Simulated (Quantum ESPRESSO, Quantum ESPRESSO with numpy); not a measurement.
**What limits the mobility in CaF2 (Fluorite)**

Wanted: Fröhlich constants, polaron energies and a first estimate of mobilities in CaF2 (Fluorite).

Main program and level: Quantum ESPRESSO 7.5; DFT LDA, scalar-relativistic, plane waves, PseudoDojo norm-conserving pseudopotentials.

Experimental background.

“Microwave characterisation of CaF2 at cryogenic temperatures using a dielectric resonator technique” (2012, arxiv:1209.0110) reports for CaF2, fluorite, by TE011 dielectric resonator (Bridgman-grown crystal machined into a cylinder, 81 K): static dielectric constant (real relative permittivity at 29.25 GHz, 81 K) 6.505 ± 0.026 [Microwave value at 29.25 GHz; uncertainty dominated by sample dimensions].

## 1. Set-up

Symmetry: Fm-3m, No. 225, cubic system. Conventional cell: a = 5.462 Å, b = 5.462 Å, c = 5.462 Å, α = 90.00°, β = 90.00°, γ = 90.00°. Nearest to Ca lie 8 F at 2.37 Å. Nearest to F lie 4 Ca at 2.37 Å. Farther neighbours and most contacts between anions are not listed.

## 2. Ground state

The self-consistent density of the unstrained cell, on which its band runs build.

scf.in

```
 &control
    calculation='scf',
    prefix='x',
    outdir='./tmp',
    pseudo_dir='./pseudo',
    tprnfor=.true.,
    tstress=.true.,
 /
 &system
    ibrav=0,
    nat=3,
    ntyp=2,
    ecutwfc=84.0,
    occupations='fixed',
    nbnd=14,
 /
 &electrons
    conv_thr=1.0d-12,
    mixing_beta=0.7,
    electron_maxstep=100,
 /
ATOMIC_SPECIES
 Ca     40.0780  Ca.upf
 F      18.9984  F.upf
CELL_PARAMETERS angstrom
     0.000000000    2.731000000    2.731000000
     2.731000000    0.000000000    2.731000000
     2.731000000    2.731000000    0.000000000
ATOMIC_POSITIONS crystal
 Ca     0.000000000   0.000000000   0.000000000
 F      0.250000000   0.250000000   0.250000000
 F      0.750000000   0.750000000   0.750000000
K_POINTS automatic
 8 8 8 0 0 0
```

On the command line:

```console
$ OMP_NUM_THREADS=1 mpirun -n 8 pw.x -nk 8 -in scf.in > scf.out
```

The program printed:

```text
Program PWSCF v.7.5

     This program is part of the open-source Quantum ESPRESSO suite
     for quantum simulation of materials; please cite
         "P. Giannozzi et al., J. Phys.:Condens. Matter 21 395502 (2009);
         "P. Giannozzi et al., J. Phys.:Condens. Matter 29 465901 (2017);
         "P. Giannozzi et al., J. Chem. Phys. 152 154105 (2020);
     in publications or presentations arising from this work. More details at

     Message from routine setup:
[...]
Total force =     0.000000     Total SCF correction =     0.000000

     Computing stress (Cartesian axis) and pressure

          total   stress  (Ry/bohr**3)                   (kbar)     P=      -67.08
[...]
0.00000000  -0.00045598  -0.00000000            0.00      -67.08       -0.00
  -0.00000000   0.00000000  -0.00045598           -0.00        0.00      -67.08

     Writing all to output data dir ./tmp/x.save/ :
     XML data file, charge density, pseudopotentials, collected wavefunctions

   JOB DONE.
[key lines of the parts left out:]
!    total energy              =    -176.20077893 Ry
convergence has been achieved in  13 iterations
```

It took 4.3 s on 8 MPI ranks of Intel Xeon 6975P-C (Granite Rapids), shared host; peak memory 0.08 GiB; 33 s of CPU time.

Numbers from this step:

```
free energy                  : -2397.3337 eV
energy per atom              : -799.1112 eV
volume per atom              : 13.58 Å³
pressure                     : -6.708 GPa
gap on the ground-state mesh : 6.947 eV
```

At this level the gap is 6.95 eV on the k-mesh of the self-consistent run, which can miss the band edges.

## 3. Curvature at the band edges

The curvature is taken from levels at small steps around each extremum, in 13 directions and at two step lengths.

bands.in

```
 &control
  verbosity = 'high'
    calculation='bands',
    prefix='x',
    outdir='./tmp',
    pseudo_dir='./pseudo',
 /
 &system
  nbnd = 21
    ibrav=0,
    nat=3,
    ntyp=2,
    ecutwfc=84.0,
    occupations='fixed',
 /
 &electrons
  diago_full_acc = .true.
  diago_thr_init = 1.0d-9
    conv_thr=1.0d-12,
    mixing_beta=0.7,
    electron_maxstep=100,
 /
ATOMIC_SPECIES
 Ca     40.0780  Ca.upf
 F      18.9984  F.upf
CELL_PARAMETERS angstrom
     0.000000000    2.731000000    2.731000000
     2.731000000    0.000000000    2.731000000
     2.731000000    2.731000000    0.000000000
ATOMIC_POSITIONS crystal
 Ca     0.000000000   0.000000000   0.000000000
 F      0.250000000   0.250000000   0.250000000
 F      0.750000000   0.750000000   0.750000000
K_POINTS crystal
 159
   0.000000000  0.000000000  0.000000000 1
   0.000000000  0.003477217  0.003477217 1
   0.003477217  0.000000000  0.003477217 1
   0.003477217  0.003477217  0.000000000 1
   0.002458764  0.002458764  0.004917528 1
  -0.002458764  0.002458764  0.000000000 1
   0.002458764  0.004917528  0.002458764 1
  -0.002458764  0.000000000  0.002458764 1
      [... 151 more points cut here ...]
```

On the command line:

```console
$ OMP_NUM_THREADS=1 mpirun -n 8 pw.x -nk 8 -in bands.in > bands.out
```

The program printed:

```text
[banner, memory and clock lines left out]
Program PWSCF v.7.5

     Atomic positions and unit cell read from directory:
     ./tmp/x.save/

     Message from routine setup:
     using ibrav=0 with symmetry is DISCOURAGED, use correct ibrav instead

     G-vector sticks info

     bravais-lattice index     =            0
     lattice parameter (alat)  =       7.2985  a.u.
     unit-cell volume          =     274.9107 (a.u.)^3
     number of atoms/cell      =            3
     number of atomic types    =            2
     number of electrons       =        24.00
[...]
14.1734  14.1734  19.4923  19.4928  19.4928

          k =-0.0000 0.0049 0.0000 (  3527 PWs)   bands (ev):

[...]
14.1734  14.1734  19.4923  19.4928  19.4928

          k =-0.0000-0.0000 0.0049 (  3527 PWs)   bands (ev):

[...]
14.1734  14.1734  19.4923  19.4928  19.4928

     [... levels at further points cut ...]
          k =-0.6787-0.0284-0.0284 (  3555 PWs)   bands (ev):

   -32.4916 -16.8878 -16.0235 -13.8312 -13.8228 -12.9856   0.2029   1.2884
     1.2957   2.5914   2.5974   2.9546  10.8795  12.4364  12.9915  13.7880
    13.8189  15.8929  17.6348  19.2428  20.1218

     XML data file, pseudopotentials, collected wavefunctions
```

Elapsed: 9.7 s, on 8 MPI ranks; peak memory 0.08 GiB; 75 s of CPU time.

Numbers from this step:

- gap: 6.948 eV
- least direct gap at the extrema: 7.206 eV

Principal masses from central differences at 0.008 and 0.03 1/Å; none where several bands meet, where no mass tensor could be fitted or where the gap at the point is too small for a parabola; 0.04 and 0.08 1/Å away from Γ, extrapolated to zero step, since the plane-wave count jumps with k. Band extrema:

```
      band  point  k1   k2   k3  valleys in the zone  degeneracy  E - E_VBM (eV)  direct gap there (eV)  m1 (m_e)  m2 (m_e)  m3 (m_e)  DOS mass of one valley (m_e)  conductivity mass (m_e)  non-parabolicity (1/eV)
conduction      Γ   0    0    0                    1           1           6.948                  7.206     0.545     0.545     0.545                         0.545                    0.545                        -
conduction      X   0  0.5  0.5                    3           1           7.899                  7.899      1.55      1.87      1.87                          1.75                     1.75                        -
   valence      X   0  0.5  0.5                    3           1               0                  7.899     0.783      7.24      7.24                          3.45                     1.93                        -
```

The refined gap is 6.948 eV, within a few meV of the value on the ground-state mesh.

## 4. Deformation potentials

Levels of different cells share no zero. Differences between bands need none; single edges are taken against the potential at the nuclei and a deep semicore band.

This step: DFT LDA, scalar-relativistic, plane waves, PseudoDojo norm-conserving pseudopotentials (Quantum ESPRESSO with numpy post-processing).

This step gave:

```yaml
bulk_modulus: 70 GPa
conduction_volume_potential: -0.96 eV, from the deepest semicore band
valence_volume_potential: 4.933 eV, from the deepest semicore band
c11: 147.8 GPa
c12: 30.7 GPa
c44: 30 GPa
effective_acoustic_potentials: 0.96 eV, electrons, as the scattering model takes them: the volume part, with a shear part where a uniaxial potential or b and d were obtained; below cubic symmetry the r.m.s. over the strain directions that were run, each counted once
volume_deformation_potential_of_the_gap: -5.893 eV, dE_gap/dlnV
pressure_coefficient_of_the_gap: 84.2 meV/GPa
```

Central differences at +-0.01; hydro per unit volume strain; trig: xy = yz = xz; mean over a degenerate set; potential at the nuclei: smooth potential under a Gaussian of 0.2 Å, mean over atoms; neither reference gives absolute potentials. Deformation, by row:

```csv
strain,band,point,kx (Å⁻¹),ky (Å⁻¹),kz (Å⁻¹),"dE/d(strain), from the electrostatic potential at the nuclei (eV)",the same from the deepest semicore band (eV),lowest branch less the mean (eV),highest branch less the mean (eV)
hydro,conduction,Γ,0,0,0,-4.329,-0.96,-,-
hydro,valence,X,-1.15,0,0,1.564,4.933,-,-
zz,conduction,Γ,0,0,0,-4.329,-0.954,-,-
zz,valence,X,-1.15,0,0,3.439,6.814,-,-
zz,valence,X,0,0,-1.15,-2.192,1.183,-,-
trig,conduction,Γ,0,0,0,-0.006,-0.031,-,-
trig,valence,X,-1.15,0,0,-0.03,-0.055,-,-
```

One per cent more volume, by uniform scaling, moves the gap of 6.95 eV by -59 meV.

## 5. Zone-centre phonons and dielectric response

Polar scattering is set by the two dielectric constants and the longitudinal optical modes, which linear response at the zone centre gives.

This step: DFT LDA, scalar-relativistic, plane waves, PseudoDojo norm-conserving pseudopotentials (Quantum ESPRESSO 7.5).

ph.in

```
phonons
 &inputph
    prefix='x',
    outdir='./tmp',
    fildyn='g.dyn',
    tr2_ph=1.0d-16,
    epsil=.true.,
 /
0.000000000 0.000000000 0.000000000
```

scf.in is that of step 2.

On the command line:

```console
$ OMP_NUM_THREADS=1 mpirun -n 8 ph.x -nk 8 -in ph.in > ph.out
```

The program printed:

```text
[banner, memory and clock lines left out]
Program PHONON v.7.5

     ./tmp/x.save/

     IMPORTANT: XC functional enforced from input :
     Exchange-correlation= PW
                           (   1   4   0   0   0   0   0)
     Any further DFT definition will be discarded
     Please, verify this is what you really want

     G-vector sticks info

     Reading collected, re-writing distributed wavefunctions in ./tmp/

     Number and degeneracy of irreps per q-point
       N         xq(1)         xq(2)         xq(3)   N irreps
[...]
freq (    1) =       0.105181 [THz] =       3.508466 [cm-1]
     freq (    2) =       0.105181 [THz] =       3.508466 [cm-1]
     freq (    3) =       0.105181 [THz] =       3.508466 [cm-1]
[...]
freq (    8) =       8.918716 [THz] =     297.496346 [cm-1]
     freq (    9) =       8.918716 [THz] =     297.496346 [cm-1]
 **************************************************************************

     Mode symmetry, O_h (m-3m)  point group:

     freq (   1-   3) =          3.5  [cm-1]   --> T_1u G_15  G_4- I
     freq (   4-   6) =        222.7  [cm-1]   --> T_1u G_15  G_4- I
     freq (   7-   9) =        297.5  [cm-1]   --> T_2g G_25' G_5+ R
```

Run time: 65 s. Hardware: 8 MPI ranks; peak memory 0.32 GiB.

ε∞:

```
2.31 0.00 0.00
0.00 2.31 0.00
0.00 0.00 2.31
```

Born charge (rows field, columns displacement), before the sum rule (e), principal values of the symmetric part by kind of site:

```csv
atom,atoms with these values,low,middle,high,mean
Ca1,1,2.36,2.36,2.36,2.36
F2,2,-1.18,-1.18,-1.18,-1.18
```

In full for Ca1:

```
2.36 0.00 0.00
0.00 2.36 0.00
0.00 0.00 2.36
```

Normalised displacements of the dynamical-matrix file; no sum rule. Modes at Γ, with each element's share of the kinetic energy:

```csv
mode,frequency (cm⁻¹),symmetry,Ca %,F %
1,3.5,T_1u G_15 G_4- I,51,49
2,3.5,T_1u G_15 G_4- I,51,49
3,3.5,T_1u G_15 G_4- I,51,49
4,222.7,T_1u G_15 G_4- I,49,51
5,222.7,T_1u G_15 G_4- I,49,51
6,222.7,T_1u G_15 G_4- I,49,51
7,297.5,T_2g G_25' G_5+ R,0,100
8,297.5,T_2g G_25' G_5+ R,0,100
9,297.5,T_2g G_25' G_5+ R,0,100
```

Displacements in mode 6 (222.7 cm⁻¹), the largest set to 1:
```
Ca1 -0.67  0.73 -0.95
F2   0.71 -0.77  1.00
F3   0.71 -0.77  1.00
```

Displacements in mode 8 (297.5 cm⁻¹), the largest set to 1:
```
Ca1  0.00  0.00  0.00
F2  -0.52  1.00  0.92
F3   0.52 -1.00 -0.92
```

The ε∞ is isotropic, 2.31. Mean Born charge (rows field, columns displacement), before the sum rule: Ca1 2.36, F2 -1.18 e.

## 6. Modes, infrared intensities and the static constant

The dynamical matrix is diagonalised with the sum rule, and the modes' dipoles give the ionic part of the static constant.

dynmat.in

```
 &input
    fildyn='g.dyn',
    asr='simple',
    fileig='dynmat.eig',
    lperm=.true.,
 /
```

On the command line:

```console
$ dynmat.x -in dynmat.in > dynmat.out
```

The program printed:

```text
[banner, memory and clock lines left out]
Program DYNMAT v.7.5

     Reading Dynamical Matrix from file g.dyn
     ...Force constants read
     ...epsilon and Z* read
     A direction for q was not specified:TO-LO splitting will be absent

     Polarizability (A^3 units)
     multiply by 0.695660 for Clausius-Mossotti correction
         4.254704    0.000000    0.000000
         0.000000    4.254704    0.000000
         0.000000    0.000000    4.254704

     IR activities are in (D/A)^2/amu units

# mode   [cm-1]    [THz]      IR
    1     -0.00   -0.0000    0.0000
[...]
... with zone-center polar mode contributions
[...]
-0.000000    9.293930    0.000000
        -0.000000    0.000000    9.293930

00    -0.000000   0.000000   )
 ( -0.568656   0.000000     0.195028   0.000000    -0.372282   0.000000   )
 (  0.568656   0.000000    -0.195028   0.000000     0.372282   0.000000   )
     freq (    9) =       8.918705 [THz] =     297.495986 [cm-1]
 ( -0.000000   0.000000    -0.000000   0.000000    -0.000000   0.000000   )
 (  0.295596   0.000000    -0.259649   0.000000    -0.587542   0.000000   )
 ( -0.295596   0.000000     0.259649   0.000000     0.587542   0.000000   )
 **************************************************************************
```

The job ended after 0.64 s (1 thread; peak memory 0.32 GiB).

Unit eigenvectors of the mass-weighted matrix after the sum rule; no LO-TO term. The modes at Γ (shares of kinetic energy by element, %):

```csv
mode,frequency (cm⁻¹),symmetry,Ca %,F %
1,0.0,T_1u G_15 G_4- I,51,49
2,0.0,T_1u G_15 G_4- I,51,49
3,0.0,T_1u G_15 G_4- I,51,49
4,222.6,T_1u G_15 G_4- I,49,51
5,222.6,T_1u G_15 G_4- I,49,51
6,222.6,T_1u G_15 G_4- I,49,51
7,297.5,T_2g G_25' G_5+ R,0,100
8,297.5,T_2g G_25' G_5+ R,0,100
9,297.5,T_2g G_25' G_5+ R,0,100
```

Each mode apart, no LO-TO term. Infrared lines, with heights relative to the strongest:

```csv
position (cm⁻¹),lines merged,label,"IR intensity, relative"
223,3,T_1u G_15 G_4- I,100
298,3,T_2g G_25' G_5+ R,0.0
```

ε₀ (ions relaxed, fixed cell):

```
9.29 0.00 0.00
0.00 9.29 0.00
0.00 0.00 9.29
```

The highest mode in this list at Γ, 297.5 cm⁻¹, is mostly motion of F (100 % of the kinetic energy). The strongest infrared line lies at 223 cm⁻¹ (T_1u G_15 G_4- I).

## 7. Zone-centre modes with the field of longitudinal waves

dynmat.in

```
 &input
    fildyn='g.dyn',
    asr='simple',
    fileig='dynmat.eig',
    q(1)=1.0,
    q(2)=0.0,
    q(3)=0.0,
 /
```

On the command line:

```console
$ dynmat.x -in dynmat.in > dynmat.out
```

The program printed:

```text
[banner, memory and clock lines left out]
Program DYNMAT v.7.5

     Reading Dynamical Matrix from file g.dyn
     ...Force constants read
     ...epsilon and Z* read

     Polarizability (A^3 units)
     multiply by 0.695660 for Clausius-Mossotti correction
         4.254704    0.000000    0.000000
         0.000000    4.254704    0.000000
         0.000000    0.000000    4.254704

     IR activities are in (D/A)^2/amu units

# mode   [cm-1]    [THz]      IR
    1     -0.00   -0.0000    0.0000
    2     -0.00   -0.0000    0.0000
    3      0.00    0.0000    0.0000
[...]
freq (    7) =       8.918705 [THz] =     297.495986 [cm-1]
 (  0.000000   0.000000    -0.000000   0.000000     0.000000   0.000000   )
 (  0.075333   0.000000    -0.046210   0.000000     0.701562   0.000000   )
 ( -0.075333   0.000000     0.046210   0.000000    -0.701562   0.000000   )
     freq (    8) =       8.918705 [THz] =     297.495986 [cm-1]
[...]
freq (    9) =      13.381497 [THz] =     446.358684 [cm-1]
[...]
(  0.587338   0.000000    -0.000000   0.000000    -0.000000   0.000000   )
 (  0.587338   0.000000     0.000000   0.000000    -0.000000   0.000000   )
 **************************************************************************
```

It took 0.63 s on 1 thread; peak memory 0.32 GiB.

## 8. Polaron and mobility models

The masses and dielectric data now enter closed formulas: Feynman's polaron for polar coupling.

This step: DFT LDA, scalar-relativistic, plane waves, PseudoDojo norm-conserving pseudopotentials (Quantum ESPRESSO with numpy post-processing).

Numbers from this step:

```
electron hydrogenic level : 85.9 meV, effective-mass donor or acceptor, conductivity mass and static constant
electron bohr radius      : 9.02 Å
```

Isotropic Froehlich model, one effective LO mode; binding, v, w, mass and radius near 0 K, while the mobility takes v and w at 300 K. Polarons, by row:

| carrier | Froehlich alpha | alpha hw (meV) | Feynman binding energy (meV) | v | w | model mass v²/w² (band masses) | radius (Å) | Hellwarth mobility at 300 K (cm²/Vs) |
| --- | --- | --- | --- | --- | --- | --- | --- | --- |
| electron | 3.76 | 208 | 222 | 3.57 | 2.36 | 2.29 | 13.7 | 8.29 |
| hole | 9.46 | 523 | 691 | 11.1 | 1.23 | 81.8 | 2.33 | 0.321 |

Polar modes alone. Table of electron mobility, Hellwarth polaron by temperature:

```
temperature (K)  electron mobility, Hellwarth polaron (cm²/Vs)
            100                                            267
            150                                           43.9
            200                                           18.6
            300                                           8.29
            400                                           5.77
            500                                           4.73
            700                                           3.84
```

Polar modes alone. Hole mobility, Hellwarth polaron against temperature:

```csv
temperature (K),"hole mobility, Hellwarth polaron (cm²/Vs)"
100,38.7
150,4.35
200,1.29
300,0.321
400,0.154
500,0.107
700,0.0864
```

Formulas: α = (e²/4πε₀ħ)(1/ε∞ − 1/ε₀)√(m/2ħω) with the density-of-states mass of one valley; Feynman's variational v and w at temperature (Ōsaka), with Hellwarth's mobility on the conductivity mass; acoustic rate ∝ D² kT g(E)/C; Brooks–Herring impurities; elastic rates added at each energy, and the polar term solved with its in-scattering on Rode's ladder of energies E ± ħω; hydrogenic level 13.6 eV · m/ε₀² on the conductivity mass.

The models took:

| Item | Value |
| --- | --- |
| masses from | DFT LDA, scalar-relativistic, plane waves, PseudoDojo norm-conserving pseudopotentials  |
| coupling from | DFT LDA, scalar-relativistic, plane waves, PseudoDojo norm-conserving pseudopotentials  |
| ε∞ | 2.312  |
| ε static | 9.294  |
| LO energy | 55.34 meV, effective (Hellwarth-Biaggio B) |
| longitudinal modulus | 125 GPa |
| potential reference | deepest semicore band  |
| electron DOS mass | 0.545 m_e, one valley and band |
| electron conductivity mass | 0.545 m_e |
| electron valleys or bands | 1  |
| hole DOS mass | 3.45 m_e, one valley and band |
| hole conductivity mass | 1.93 m_e |
| hole valleys or bands | 3  |

## 9. Outcome

```
electron polaron          : α = 3.76, binding 222 meV, Hellwarth mobility (polar modes) 8.29 cm²/Vs at 300 K
hole polaron              : α = 9.46, binding 691 meV, Hellwarth mobility (polar modes) 0.321 cm²/Vs at 300 K
electron hydrogenic level : 85.9 meV, effective-mass donor or acceptor, conductivity mass and static constant
electron bohr radius      : 9.02 Å
```

What this shows: The electron couples with intermediate strength. The hole couples strongly (α over 6): the continuum model fails near the lattice spacing, and a small polaron is likely. No relaxation-time mobility is given for the electron: its polar coupling is too strong for a scattering picture. No relaxation-time mobility is given for the hole: its polar coupling is too strong for a scattering picture. The continuum model cannot tell whether a carrier traps itself on a few atoms, as holes do in many halides and oxides. The polaron radius of the hole lies under the size of the cell, where the continuum picture fails. These are closed-form models on parabolic, isotropic bands, good for trends. They leave out intervalley, optical deformation and piezoelectric scattering, so where polar coupling is weak the mobilities can be several times too high, for holes up to ten times. Semilocal functionals usually give gaps that are too small, and light masses that are too light along with them.

Comparison with the measured values:

| quantity | measured | LDA PseudoDojo norm-conserving, Quantum ESPRESSO |
| --- | --- | --- |
| static dielectric constant (mean of the tensor) | 6.505 | 9.29 (+42.9 %) |

Measured values from arxiv:1209.0110 (2012).

Verdict: The static dielectric constant is off by +42.9 %: a clear miss. The grades are ours: good and fair within 10 and 25 % for the static dielectric constant. For static dielectric constant the calculation has a static lattice, without zero-point motion or thermal motion (measured at up to 81 K). No cell relaxation is part of this session.

[Launcher and loader lines and one remark on files are left out of these logs.]

[Logs are printed without paths, hosts, clocks, repeated set-up lines and the standing remarks that a program may print on its own settings, such as how far it seeks lower states.]

[Hosts, paths, dates, database ids (printed as entryN), source tags and the programs' standing remarks are cut or masked in the printed files.]
